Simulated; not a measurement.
# Ca_Mg (site 1) (+1) in a 80-atom cell of CaMg3Si4O12 (C2), part 2 of 2

How does the lattice of CaMg3Si4O12 (C2) respond to Ca_Mg (site 1) at charge +1, and which states lie at the filling edge? The model is a cell of 80 host atoms with 1 Mg taken out and 1 Ca put in.

Plane-wave PAW DFT, PBEsol; relaxation and single points of a defect supercell at fixed charge in a uniform background.

So far: The structure; Relaxation, PBEsol.

## (3) Single point on the relaxed structure

Level of this step: plane-wave PAW DFT, PBEsol; single point of a charged defect supercell on the structure relaxed with PBEsol.

The relaxed structure is kept and the sampling changed to a 2×2×2 shifted mesh. This run also reports how far each state near the gap is spread, and the spin density at the nuclei.

The sampling is now a 2×2×2 shifted mesh.

Input file qp1_M1.point/input.yaml:

```yaml
crystal:
  checkpoint: "../qp1_M1.relax.run"
  host: checkpoint
total_charge: 1
basis:
  ecutwfc: 420
  xc_grid: 2
hamiltonian:
  xc: pbesol
kpoints:
  mp_grid: { grid: [2, 2, 2], shift: [0.5, 0.5, 0.5] }
magnetization:
  spin_polarized: true
  initial_magnetization: 1
  spin_locking: { lock_magnetization: hard }
scf:
  occupations: { method: fermi_dirac, width: 0.01 }
  max_iter: 60
output:
  forces: true
  eigenvalues: true
  charged_corrections:
    epsilon: [[2.95, 0.0, 0.03], [0.0, 2.96, 0.0], [0.03, 0.0, 3.03]]
    static_epsilon: [[8.32, 0.0, -0.49], [0.0, 8.02, 0.0], [-0.49, 0.0, 7.21]]
    defect_position: [0.548145, 0.451855, 0.548145]
  eigenstates: { localisation: true }
  populations: true
  efg: {}
checkpoint:
  read: "../qp1_M1.relax.run"
  write: "../qp1_M1.point.run"
  compress: false
  write_wavefunctions: false
  write_every: 100000
```

Started as:

```bash
dft run input.yaml --threads 4 --pin off --max-ram 7536MiB --backend cpu --events-out ev --progress --plain --runs-dir out
```

Numbers of over 12 decimals in the logs are rounded to 6 here.

Output:

```text
[...]
crystal.checkpoint: the structure is that of <dir>, a `relax` run, at its step 6: its result, under pbesol at a charge of 1 e; 80 atoms read, 0 with a starting moment; crystal.structure_sha256 for this input is
[...]
Crystal: 80 atoms, lattice volume = 867.851 Å³
Basis set: ecut = 420 eV, 16945 PW (Γ), exchange–correlation on 144×144×180 points (8 copies of the dense FFT grid, shifted against one another)
Bands: 336, of which v1, the nominal top of the filled ones, is band 256 counted from 1 (255 counted from 0)
Symmetry: 1 space group operations
[...]
k-points: 4 of 8 (time reversal used)
[...]
Stability of the state it starts from, as read at its close in the collinear treatment: not read negative (Ritz values of 1 − χ₀K, real part plus size of imaginary part, from 1.0 to 1.0, by its mixing steps under no symmetry); [...]
Starting moments: Σ|m| = 1 μB on 80 of 80 sites; this step starts from the density that it was given
[...]
iter 1 solved again at ethr=5.64e-6 eV; its pass at ethr=3.10e-3 eV (dr2=2.88e-2 eV) is discarded
[...]
SCF iter  15: F=-66983.080801 eV  HF=-66983.080801 eV  |F-HF|=2.30e-9  |Δ(HF+E_count)|=   1.92e-9  Δρ=4.64e-7 (↑1.46e-7 ↓4.64e-7)  dr2=3.24e-9  dr2_m=3.53e-10  M=1.000 μB ∫|m|=1.078 μB  ethr=3.07e-12  ⟨swp⟩=2.0  Hψ=4372  notcnv=0
SCF 1 converged in 15 iterations: F = -66983.080801 eV  dr2 = 3.24e-9
[...]
SCF converged after 15 iterations
[...]
Magnetization: 1.0000 μB (256.0000 up, 255.0000 down)
Absolute magnetization: 1.0790 μB (∫|ρ↑−ρ↓|, with the PAW one-centre terms)
[...]
Per-site moments (μB) at R_I (Å): [(-0.000413353, 0.930363), (-0.000431039, 0.933471), (-0.000417805, 0.933365), [... 77 left out ...]
Free energy (F): -66983.080801 eV
[...]
Internal energy: -66983.074451 eV  (E = F + TS)
E sigma→0 (E₀):  -66983.077626 eV
Entropy (-TS):   -0.006350 eV (-0.079 meV/atom)
Fermi energy:    5.713015 (↑ 8.334902, ↓ 5.713015) eV
[...]
--- Forces (eV/Å), atoms counted from 1 ---
  atom   1  Ca     0.00178428     0.00891323    -0.01317970
  atom   2  Ca    -0.00255763    -0.01909686    -0.00984115
  [... 3 atoms left out ...]
  atom   6  Mg    -0.01928911     0.01346673     0.00143966
  atom   7  Mg     0.00938277     0.01896080     0.00156926
  [... 4 atoms left out ...]
  atom  12  Ca     0.00183514     0.00633003     0.00061545
  atom  13  Mg    -0.00696728    -0.01213070    -0.02167362
  [... 21 atoms left out ...]
  atom  35  O     -0.00108053     0.00430250    -0.00593938
  [... 2 atoms left out ...]
  atom  38  O     -0.02187605     0.01181055     0.00880768
  [... 4 atoms left out ...]
  atom  43  O      0.00175917    -0.00151118     0.00455501
  [... 2 atoms left out ...]
  atom  46  O     -0.00343049     0.00623544     0.00363441
  [... 13 atoms left out ...]
  atom  60  O      0.00098435    -0.01245137    -0.00832918
  [... 3 atoms left out ...]
  atom  64  O     -0.01286656    -0.00396721    -0.00656981
  [... 16 atoms left out ...]
  max |Σ_I F_I| component: 7.24e-5 eV/Å
--- PAW observables at the nuclei: V_zz in 10²¹ V/m², potentials from the cell's mean, atoms counted from 1 ---
  [... 10 lines on atoms farther from the defect left out ...]
  atom   6  Mg V_zz =    -0.828434   η = 0.5101   by run symmetry: allowed
            electrostatic potential = -1103.298576 V   contact ρ = 7761.425072 e/Å³   contact ρ_s (e/Å³): all electrons -0.009247, valence -0.008975
  atom   7  Mg V_zz =    -0.831049   η = 0.5123   by run symmetry: allowed
[...]
atom  12  Ca V_zz =    -0.740732   η = 0.0999   by run symmetry: allowed
[...]
atom  13  Mg V_zz =    -2.383391   η = 0.4949   by run symmetry: allowed
[...]
atom  35  O  V_zz =    +4.808906   η = 0.4195   by run symmetry: allowed
[...]
atom  38  O  V_zz =    +4.826312   η = 0.4133   by run symmetry: allowed
[...]
atom  43  O  V_zz =    +4.949351   η = 0.2651   by run symmetry: allowed
[...]
atom  46  O  V_zz =    +4.962893   η = 0.2691   by run symmetry: allowed
[...]
atom  60  O  V_zz =    +3.548590   η = 0.2884   by run symmetry: allowed
[...]
atom  64  O  V_zz =    +3.562668   η = 0.2888   by run symmetry: allowed
[...]
F Makov-Payne    = n/a  (the rows are of the electrons' constant alone; dft place-levels tells what screens the charge)
[...]
--- Band table (eV; the first three rows and the last of 8) ---
[...]
[... further k-points left out ...]
--- Löwdin populations: 80 sites ---
  site symbol       q [e]    m [muB]
     0     Ca      8.2364    -0.0003
     1     Ca      8.2390    -0.0005
  [... 3 atoms left out ...]
     5     Mg      8.3985    -0.0005
     6     Mg      8.3985    -0.0005
  [... 4 atoms left out ...]
    11     Ca      8.2700     0.0002
    12     Mg      8.3580    -0.0005
  [... 21 atoms left out ...]
    34      O      7.0112     0.0238
  [... 2 atoms left out ...]
    37      O      7.0108     0.0244
  [... 4 atoms left out ...]
    42      O      7.0530     0.0051
  [... 2 atoms left out ...]
    45      O      7.0526     0.0050
  [... 13 atoms left out ...]
    59      O      6.9780     0.0392
  [... 3 atoms left out ...]
    63      O      6.9781     0.0382
  [... 16 atoms left out ...]
  spilling = 0.011659 (of n_electrons = 511.000000)
```

It took 4.1 min on 4 threads of Arm Neoverse V2, shared host; peak memory 5.7 GiB; 15 min of CPU time.

Under PBEsol at a 2×2×2 shifted mesh the largest force component on this structure is 0.04 eV/Å.

From eigenstates.tsv, first k-point; energies on the run's zero. The participation number counts the atoms that a state is spread over, of 80; bands count from 0.

```csv
spin,band,energy (eV),occupation,participation,largest share on,share
down,249,5.523,1.00,20.9,O57,0.10
down,250,5.566,1.00,23.6,O61,0.08
down,251,5.609,1.00,19.9,O58,0.11
down,252,5.668,0.99,18.7,O63,0.11
down,253,5.676,0.98,18.2,O49,0.12
down,254,5.721,0.32,22.2,O58,0.09
down,255,5.747,0.03,19.2,O61,0.13
down,256,11.029,0.00,64.1,Mg14,0.04
down,257,12.274,0.00,39.8,Mg13,0.07
down,258,12.465,0.00,37.9,Mg14,0.08
down,259,12.611,0.00,36.2,Mg13,0.07
up,250,5.506,1.00,19.3,O52,0.12
up,251,5.546,1.00,26.8,O63,0.08
up,252,5.568,1.00,19.4,O58,0.11
up,253,5.579,1.00,19.6,O59,0.13
up,254,5.614,1.00,21.8,O53,0.09
up,255,5.630,1.00,25.8,O63,0.07
up,256,11.021,0.00,64.1,Mg14,0.04
up,257,12.265,0.00,40.1,Mg13,0.07
up,258,12.455,0.00,38.2,Mg14,0.08
up,259,12.604,0.00,36.3,Mg13,0.07
up,260,12.854,0.00,55.7,Ca3,0.05
```

Valence electrons by atom (Löwdin), nearest atoms first, with the excess over far atoms of the same element, which can also hold differences between inequivalent host sites (the log counts sites from 0):

```
atom  distance from the centre (Å)  electrons  excess
Ca12                          0.00      8.270   0.033
 O64                          2.19      6.978   0.022
 O60                          2.19      6.978   0.022
 O35                          2.23      7.011   0.055
 O38                          2.24      7.011   0.054
 O43                          2.30      7.053   0.097
 O46                          2.31      7.053   0.096
 Mg7                          3.15      8.398   0.015
```

The largest moments in the atoms' spheres: O61 0.07, O57 0.07, O58 0.05, O63 0.05, O62 0.05, O59 0.04 μB.

Contact couplings A = (2/3) μ0 ge μB gN μN ρs / (2S h), for each element's most abundant magnetic isotope:

| atom | isotope | distance from the centre (Å) | contact spin density (e/Å³) | A (MHz) |
| --- | --- | --- | --- | --- |
| Si29 | 29Si | 5.83 | -0.0318 | 4.2 |
| Si25 | 29Si | 5.82 | -0.0311 | 4.1 |
| O61 | 17O | 4.87 | 0.0352 | -3.2 |
| O57 | 17O | 4.87 | 0.0342 | -3.1 |
| Si19 | 29Si | 3.30 | -0.0230 | 3.0 |
| Si22 | 29Si | 3.31 | -0.0225 | 3.0 |
| Si26 | 29Si | 5.42 | -0.0215 | 2.8 |
| Si18 | 29Si | 4.42 | -0.0211 | 2.8 |
| Si31 | 29Si | 5.42 | -0.0211 | 2.8 |
| Si30 | 29Si | 3.32 | -0.0206 | 2.7 |

From the caveats of place-levels on the PBEsol run of this state at a 2×2×2 shifted mesh, each cut to its opening words:

- charge +1 (1 μB): it parts from the run at its places by a charge that spreads by about 3 Å along one vector (1.5 Å or more is wide), by its potential at epsilon [[2.95, 0, [...]
- charge +1 (1 μB): a band-filling correction moves a carrier to the host's band edge, which changes its energy by -0.193 eV

## (4) Summary of results

```json
{"charge": "+1", "total moment": "1.00 μB, locked in the input", "energy gained in the first finished relaxation of this state as set up": "3.09 eV, from the randomly displaced start", "largest displacement from the ideal sites": "0.19 Å", "neighbours of Ca12": "O 2.19, O 2.19, O 2.24, O 2.24, O 2.30, O 2.30 Å", "move of Ca12 off its site": "0.01 Å", "states at the filling edge": "filled in part", "largest moment in an atom's sphere": "0.07 μB on O61; 1 other comes within a tenth of that"}
```

In words: At charge +1 the cell relaxes by 3.09 eV from its start (a figure that depends in part on that start) in its first finished relaxation; after the last one (PBEsol) atoms stand up to 0.19 Å from the ideal sites. place-levels (PBEsol) holds charge +1 at 1 μB, and puts (+1/0) at 0.00 eV (with band filling) above the valence top, with a gap of 4.79 eV. The energy fell by 3.092 eV from the randomly displaced start; against the sites as typed, O38 ends farthest off, by 0.19 Å, once the mean shift is taken out. Against a neutral run at the same places, place-levels reads the difference in charge as wide (3.03 Å where it is widest against the cell, wide from 1.53 Å); the carrier so read can be that of either run. Under PBEsol at a 2×2×2 shifted mesh, some levels at the filling edge are filled in part, under a smearing of 0.01 eV. Under PBEsol at a 2×2×2 shifted mesh, the place-levels run that reads this state adds a band-filling term of -0.19 eV, which it does where it finds carriers beyond a band edge of the host. Under PBEsol the spin or a carrier reads as spread out; as far as it is, those hyperfine couplings shrink as the cell grows and aren't those of a centre alone. What this leaves open: PBEsol makes the gap too small and tends to spread out bound carriers.

[Logs are printed without paths, hosts, clocks, repeated set-up lines and the standing remarks that a program may print on its own settings, such as how far it seeks lower states.]

[Hosts, paths, dates, database ids (printed as entryN), source tags and the programs' standing remarks are cut or masked in the printed files.]

[A defect's name tells the site on which it was built; relaxed atoms can leave that site.]

[For some hosts the program warned that the k-mesh of the response run may be too coarse for force constants and the static dielectric constant; such warnings are not shown here.]
